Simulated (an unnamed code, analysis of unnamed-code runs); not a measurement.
# Charge state 0 of C_Si in SiC (F-43m), part 2 of 2

Aim: the structure, spin and electronic states of C_Si in SiC (F-43m) with charge 0. The model is a cell of 54 host atoms with 1 Si taken out and 1 C put in.

unnamed code; plane-wave PAW DFT, PBE; relaxation and single points of a defect supercell.

So far. Step 2 (Relaxing the atoms, PBE): Among the atoms that came to bonding distance: C18–C35 1.70 Å (from 1.90); C30–C35 1.70 Å (from 1.90); C34–C35 1.70 Å (from 1.90).

### Step 3. Levels and charges at this geometry

Level of this step: plane-wave PAW DFT, PBE; single point of a neutral defect supercell on the structure relaxed with PBE; PAW set soft_1 (unnamed code).

Defect states can disperse in a cell of this size, so the energy is taken again at a 2×2×2 shifted mesh, on the relaxed structure. This run also reports how far each state near the gap is spread.

The sampling is now a 2×2×2 shifted mesh.

q0.point/input.yaml

```yaml
crystal:
  checkpoint: "../q0.relax_smeared.run"
  host: checkpoint
basis:
  ecutwfc: 420
  xc_grid: 2
hamiltonian:
  xc: pbe
  pseudopotentials: { kind: paw, paw: { folder: soft_1 } }
kpoints:
  mp_grid: { grid: [2, 2, 2], shift: [0.5, 0.5, 0.5] }
scf:
  occupations: { method: fermi_dirac, width: 0.01 }
  max_iter: 80
output:
  forces: true
  eigenvalues: true
  charged_corrections:
    epsilon: 7.06
    static_epsilon: 10.43
    defect_position: [0.333333, 0.666667, 0.666667]
  eigenstates: { localisation: true }
  populations: true
  band_densities: [{ bands: [v1, v1] }, { bands: [c1, c1] }]
  write_density: true
  write_potential: true
  volumetric_format: npy
checkpoint:
  read: "../q0.relax_smeared.run"
  write: "../q0.point.run"
  compress: false
  write_wavefunctions: false
  write_every: 100000
```

Started as:

```console
> dft run input.yaml --threads 4 --pin off --max-ram 7536MiB --backend cpu --events-out ev --progress --plain --runs-dir out
```

Numbers of over 12 decimals in the logs are rounded to 6 here.

The log of the run:

```text
[...]
Warning: at least one further symmetry operation maps every atom of the structure, as the run holds it, onto an atom to within 2.03e-5 (fractional), and is not used: no operation is sought that the atoms, as the run holds them, miss by more than 2.00e-5, [...]
Warning: 2 further operations each map every atom onto an atom to within the bar at which the run's group was sought, crystal.symmetry.tolerance = 1.0e-5 (fractional) or twice it, and were not used: together with those that the run uses (1 unitary) they do [...]
crystal.checkpoint: the structure is that of <dir>, a `relax` run, at its step 5: its result, under pbe at a charge of 0 e; 54 atoms read, 0 with a starting moment; crystal.structure_sha256 for this input is
[...]
Crystal: 54 atoms, lattice volume = 566.950 Å³
Basis set: ecut = 420 eV, 11017 PW (Γ), exchange–correlation on 128×128×128 points (8 copies of the dense FFT grid, shifted against one another)
Bands: 162, of which v1, the nominal top of the filled ones, is band 108 counted from 1 (107 counted from 0)
Symmetry: 1 space group operations
[...]
k-points: 4 of 8 (time reversal used)
[...]
SCF iter   8: F=-23564.739943 eV  HF=-23564.739943 eV  |F-HF|=1.79e-9  |Δ(HF+E_count)|=   3.90e-9  Δρ=6.17e-7  dr2=1.23e-9  ethr=4.63e-11  ⟨swp⟩=9.0  Hψ=3391  notcnv=0
SCF 1 converged in 8 iterations: F = -23564.739943 eV  dr2 = 1.23e-9
[...]
SCF converged after 8 iterations
Free energy (F): -23564.739943 eV
[...]
Internal energy: -23564.739943 eV  (E = F + TS)
E sigma→0 (E₀):  -23564.739943 eV
Fermi energy:    10.068685 eV
[...]
--- Forces (eV/Å), atoms counted from 1 ---
  atom   1  Si    -0.00994002    -0.00434038    -0.00420210
  atom   2  C     -0.00695305     0.01390037     0.01459051
  [... 15 atoms left out ...]
  atom  18  C     -0.05103481     0.06714807     0.06598629
  [... 2 atoms left out ...]
  atom  21  Si    -0.05175012    -0.02037363     0.01311088
  [... 8 atoms left out ...]
  atom  30  C      0.06626625    -0.05120975     0.06498923
  [... 2 atoms left out ...]
  atom  33  Si    -0.02281412    -0.02308264     0.04638513
  atom  34  C      0.06512545     0.06613312    -0.05130643
  atom  35  C     -0.00624730    -0.00572305    -0.00415281
  atom  36  C     -0.06081217    -0.06039718    -0.06232373
  [... 10 atoms left out ...]
  atom  47  Si    -0.02068933     0.01277485    -0.05114904
  [... 3 atoms left out ...]
  atom  51  Si    -0.02016055    -0.05230663     0.01211200
  [... 1 atom left out ...]
  atom  53  Si     0.04291643     0.01172402     0.01206247
  [... 1 atom left out ...]
  max |Σ_I F_I| component: 2.33e-6 eV/Å
--- Band table (eV) ---
[...]
[... further k-points left out ...]
--- Löwdin populations: 54 sites ---
  site symbol       q [e]
     0     Si      3.0048
     1      C      4.9180
  [... 15 atoms left out ...]
    17      C      4.6515
  [... 2 atoms left out ...]
    20     Si      3.0335
  [... 8 atoms left out ...]
    29      C      4.6514
  [... 2 atoms left out ...]
    32     Si      3.0336
    33      C      4.6514
    34      C      3.9079
    35      C      4.6521
  [... 10 atoms left out ...]
    46     Si      3.0335
  [... 3 atoms left out ...]
    50     Si      3.0335
  [... 1 atom left out ...]
    52     Si      3.0337
  [... 1 atom left out ...]
  spilling = 0.009120 (of n_electrons = 216.000000)
--- Band densities, each state counted as filled ---
  window                                       electrons  max residual (eV)  cut levels
  bands: [v1, v1]                               2.000000             1.1e-9           1
  bands: [c1, c1]                               2.000000             1.6e-4           0
```

Wall time 24 s (4 threads of Arm Neoverse V2, shared host); peak memory 1.9 GiB.

Under PBE at a 2×2×2 shifted mesh the largest force component on this structure is 0.08 eV/Å.

From eigenstates.tsv, first k-point; energies on the run's zero. The participation number counts the atoms that a state is spread over, of 54; bands count from 0.

| spin | band | energy (eV) | occupation | participation | largest share on | share |
| --- | --- | --- | --- | --- | --- | --- |
| both | 102 | 8.403 | 2.00 | 37.2 | C34 | 0.04 |
| both | 103 | 8.479 | 2.00 | 40.8 | C30 | 0.04 |
| both | 104 | 8.595 | 2.00 | 39.8 | C36 | 0.05 |
| both | 105 | 8.595 | 2.00 | 39.8 | C36 | 0.05 |
| both | 106 | 9.107 | 2.00 | 40.2 | C36 | 0.04 |
| both | 107 | 9.107 | 2.00 | 40.2 | C36 | 0.04 |
| both | 108 | 11.580 | 0.00 | 49.7 | Si9 | 0.03 |
| both | 109 | 11.630 | 0.00 | 49.8 | Si21 | 0.03 |
| both | 110 | 11.630 | 0.00 | 49.8 | Si51 | 0.03 |
| both | 111 | 11.899 | 0.00 | 36.1 | C35 | 0.08 |
| both | 112 | 12.356 | 0.00 | 50.8 | Si21 | 0.03 |

Under PBE at the first k-point of a 2×2×2 shifted mesh, the highest filled state is spread over 40 of 54 atoms, and the lowest empty one, 2.47 eV above it, is spread over 50 of 54 atoms.

Valence electrons by atom (Löwdin), nearest atoms first, with the excess over far atoms of the same element, which can also hold differences between inequivalent host sites (the log counts sites from 0):

| atom | distance from the centre (Å) | electrons | excess |
| --- | --- | --- | --- |
| C35 | 0.00 | 3.908 | -1.003 |
| C34 | 1.70 | 4.651 | -0.260 |
| C36 | 1.70 | 4.652 | -0.259 |
| C30 | 1.70 | 4.651 | -0.260 |
| C18 | 1.71 | 4.651 | -0.260 |
| Si51 | 3.06 | 3.034 | 0.026 |
| Si53 | 3.06 | 3.034 | 0.027 |
| Si47 | 3.06 | 3.034 | 0.026 |

Smooth density of the highest filled band in the ac plane at fractional y = 0.667, through the centre, with atoms of Si and C within 0.45 Å of it.

Values in units of 1e-2 Å⁻³, 13 rows by 16 columns, each cell a mean:
```
0.3 0.2 0.1 0.1 0.1 0.3 0.2 0.1 0.1 0.1 0.1 0.2 0.1 0.1 0.1 0.1
0.7 1.2 0.5 0.1 0.1 0.8 1.2 0.5 0.1 0.0 0.2 0.8 0.6 0.1 0.0 0.1
0.3 1.6 1.8 0.5 0.1 0.4 1.8 1.8 0.6 0.1 0.1 0.5 1.2 0.8 0.2 0.1
0.0 0.2 1.1 1.1 0.8 0.3 0.3 1.5 1.5 0.6 0.1 0.1 0.5 1.0 0.7 0.2
0.1 0.1 0.1 0.3 0.3 0.6 0.4 0.2 0.5 0.4 0.1 0.1 0.1 0.2 0.2 0.1
0.7 0.6 0.1 0.0 0.1 0.5 0.9 0.3 0.1 0.0 0.3 0.8 0.4 0.1 0.0 0.1
0.6 1.3 0.8 0.2 0.1 0.3 1.4 1.7 0.6 0.1 0.2 0.8 1.2 0.5 0.1 0.1
0.1 0.5 1.3 0.9 0.2 0.1 0.3 1.4 1.4 0.6 0.1 0.1 0.7 1.3 0.7 0.1
0.1 0.1 0.3 0.5 0.3 0.1 0.1 0.2 0.4 0.4 0.1 0.1 0.1 0.4 0.6 0.2
0.5 0.4 0.1 0.1 0.1 0.3 0.4 0.1 0.0 0.1 0.2 0.4 0.2 0.0 0.1 0.1
0.8 1.2 0.5 0.1 0.1 0.4 1.1 0.7 0.2 0.0 0.2 0.8 0.9 0.3 0.0 0.1
0.2 0.8 1.3 0.6 0.1 0.1 0.6 1.2 0.8 0.2 0.0 0.3 1.1 1.0 0.3 0.1
0.0 0.1 0.6 0.8 0.4 0.1 0.1 0.3 0.7 0.5 0.1 0.0 0.2 0.6 0.6 0.2
```
Columns run along a (9.3 Å), rows up along c (9.3 Å). Atoms in or near the plane, at fractional coordinates: Si at (0.00, 0.00), Si at (0.00, 0.33), Si at (0.00, 0.67), Si at (0.33, 0.00), Si at (0.33, 0.34), C at (0.33, 0.67), Si at (0.67, 0.00), Si at (0.66, 0.34), Si at (0.66, 0.67).

Smooth density of the lowest empty band in the ac plane at fractional y = 0.667, through the centre, with atoms of Si and C within 0.45 Å of it.

Values in units of 1e-2 Å⁻³, 13 rows by 16 columns, each cell a mean:
```
0.2 0.5 0.7 0.7 0.8 0.3 0.3 0.5 0.5 0.6 0.4 0.2 0.4 0.5 0.6 0.6
0.3 0.3 0.5 0.5 0.5 0.4 0.2 0.3 0.5 0.6 0.5 0.2 0.3 0.5 0.6 0.5
0.2 0.3 0.4 0.3 0.3 0.2 0.3 0.3 0.3 0.5 0.4 0.3 0.3 0.3 0.4 0.5
0.2 0.2 0.3 0.2 0.7 0.8 0.3 0.3 0.2 0.2 0.2 0.2 0.4 0.3 0.2 0.3
0.1 0.4 0.4 0.3 0.9 1.4 0.8 0.3 0.4 0.6 0.4 0.3 0.6 0.6 0.6 0.5
0.3 0.3 0.6 0.5 0.4 0.4 0.3 0.3 0.4 0.7 0.7 0.2 0.5 0.7 0.7 0.7
0.3 0.2 0.4 0.6 0.5 0.3 0.3 0.4 0.5 0.7 0.6 0.3 0.3 0.5 0.6 0.5
0.2 0.2 0.2 0.3 0.4 0.2 0.2 0.3 0.2 0.4 0.4 0.2 0.2 0.3 0.3 0.4
0.1 0.3 0.4 0.4 0.4 0.2 0.2 0.3 0.3 0.4 0.2 0.2 0.4 0.4 0.4 0.3
0.3 0.4 0.6 0.7 0.7 0.4 0.3 0.5 0.5 0.7 0.5 0.2 0.5 0.7 0.7 0.7
0.3 0.3 0.5 0.7 0.7 0.5 0.2 0.3 0.5 0.5 0.4 0.3 0.4 0.6 0.7 0.6
0.3 0.2 0.3 0.4 0.7 0.5 0.3 0.3 0.3 0.4 0.4 0.3 0.4 0.4 0.5 0.6
0.1 0.2 0.3 0.3 0.3 0.2 0.2 0.3 0.3 0.3 0.2 0.2 0.3 0.3 0.3 0.2
```
Columns run along a (9.3 Å), rows up along c (9.3 Å). Atoms in or near the plane, at fractional coordinates: Si at (0.00, 0.00), Si at (0.00, 0.33), Si at (0.00, 0.67), Si at (0.33, 0.00), Si at (0.33, 0.34), C at (0.33, 0.67), Si at (0.67, 0.00), Si at (0.66, 0.34), Si at (0.66, 0.67).

Valence density in the ac plane at fractional y = 0.667, through the centre, with atoms of Si and C within 0.45 Å of it. It is the smooth field of the valence electrons, not physical close to the nuclei.

Values in e/Å³, 13 rows by 16 columns, each cell a mean:
```
0.3 0.3 0.2 0.2 0.3 0.3 0.3 0.3 0.2 0.2 0.3 0.3 0.3 0.2 0.2 0.3
0.4 0.6 0.3 0.1 0.2 0.4 0.6 0.4 0.1 0.1 0.3 0.6 0.5 0.2 0.1 0.2
0.4 0.9 0.8 0.4 0.3 0.5 0.9 0.8 0.4 0.2 0.3 0.6 0.9 0.6 0.3 0.2
0.4 0.7 0.8 0.8 1.1 1.2 1.0 0.8 0.7 0.4 0.3 0.5 0.7 0.7 0.5 0.3
0.2 0.3 0.3 0.3 0.8 1.4 1.1 0.4 0.3 0.3 0.2 0.3 0.3 0.3 0.3 0.3
0.5 0.5 0.2 0.1 0.2 0.6 0.9 0.4 0.1 0.1 0.3 0.5 0.4 0.2 0.1 0.2
0.5 0.8 0.6 0.3 0.2 0.4 0.9 0.8 0.4 0.2 0.3 0.7 0.8 0.4 0.2 0.2
0.5 0.8 0.8 0.6 0.3 0.4 0.7 0.8 0.7 0.4 0.3 0.6 0.9 0.8 0.5 0.3
0.2 0.4 0.4 0.4 0.3 0.2 0.3 0.3 0.3 0.3 0.2 0.3 0.4 0.4 0.4 0.2
0.4 0.4 0.2 0.1 0.2 0.4 0.4 0.3 0.1 0.2 0.3 0.4 0.3 0.2 0.1 0.3
0.5 0.7 0.4 0.2 0.1 0.4 0.7 0.5 0.2 0.1 0.3 0.6 0.6 0.3 0.1 0.2
0.5 0.9 0.8 0.5 0.3 0.4 0.7 0.9 0.6 0.4 0.3 0.7 0.9 0.7 0.4 0.3
0.3 0.6 0.6 0.6 0.3 0.2 0.5 0.6 0.5 0.4 0.2 0.4 0.6 0.5 0.5 0.3
```
Columns run along a (9.3 Å), rows up along c (9.3 Å). Atoms in or near the plane, at fractional coordinates: Si at (0.00, 0.00), Si at (0.00, 0.33), Si at (0.00, 0.67), Si at (0.33, 0.00), Si at (0.33, 0.34), C at (0.33, 0.67), Si at (0.67, 0.00), Si at (0.66, 0.34), Si at (0.66, 0.67).

From the caveats of place-levels on the PBE run of this state at a 2×2×2 shifted mesh, each cut to its opening words:

- charge 0: its alignment with the host at atomic sites is doubtful: the mean over the far sites moves by -0.1471 eV from their farther parts to their nearer, more than [...]

### Step 4. Results

```json
{
  "charge": "0",
  "total moment": "none, the run has no spin polarisation",
  "energy gained in the first finished relaxation of this state as set up": "2.54 eV, from the randomly displaced start",
  "largest displacement from the ideal sites": "0.19 Å",
  "neighbours of C35": "C 1.70, C 1.70, C 1.70, C 1.70, Si 3.06, Si 3.06, Si 3.06, Si 3.06, Si 3.06, Si 3.06, Si 3.06, Si 3.06, Si 3.06, Si 3.06 Å",
  "move of C35 off its site": "0.00 Å",
  "highest filled state at the first k-point": "spread over 40 of 54 atoms",
  "lowest empty state at the first k-point": "2.47 eV above it, spread over 50 of 54 atoms"
}
```

What this shows: At charge 0 the cell relaxes by 2.54 eV from its start (a figure that depends in part on that start) in its first finished relaxation; after the last one (PBE) atoms stand up to 0.19 Å from the ideal sites; at the first k-point the highest filled state is spread over 40 of 54 atoms and the lowest empty one lies 2.47 eV above it. place-levels (PBE) holds charge 0 at 0 μB, and puts (0/−1) at 1.47 eV (with band filling) above the valence top, with a gap of 1.37 eV. The energy fell by 2.540 eV from the randomly displaced start; against the sites as typed, C30 ends farthest off, by 0.19 Å, once the mean shift is taken out. Keep in mind: PBE makes the gap too small and tends to spread out bound carriers.

[Logs are printed without paths, hosts, clocks, repeated set-up lines and the standing remarks that a program may print on its own settings, such as how far it seeks lower states.]

[Hosts, paths, dates, database ids (printed as entryN), source tags and the programs' standing remarks are cut or masked in the printed files.]

[A defect's name tells the site on which it was built; relaxed atoms can leave that site.]

[For some hosts the program warned that the k-mesh of the response run may be too coarse for force constants and the static dielectric constant; such warnings are not shown here.]
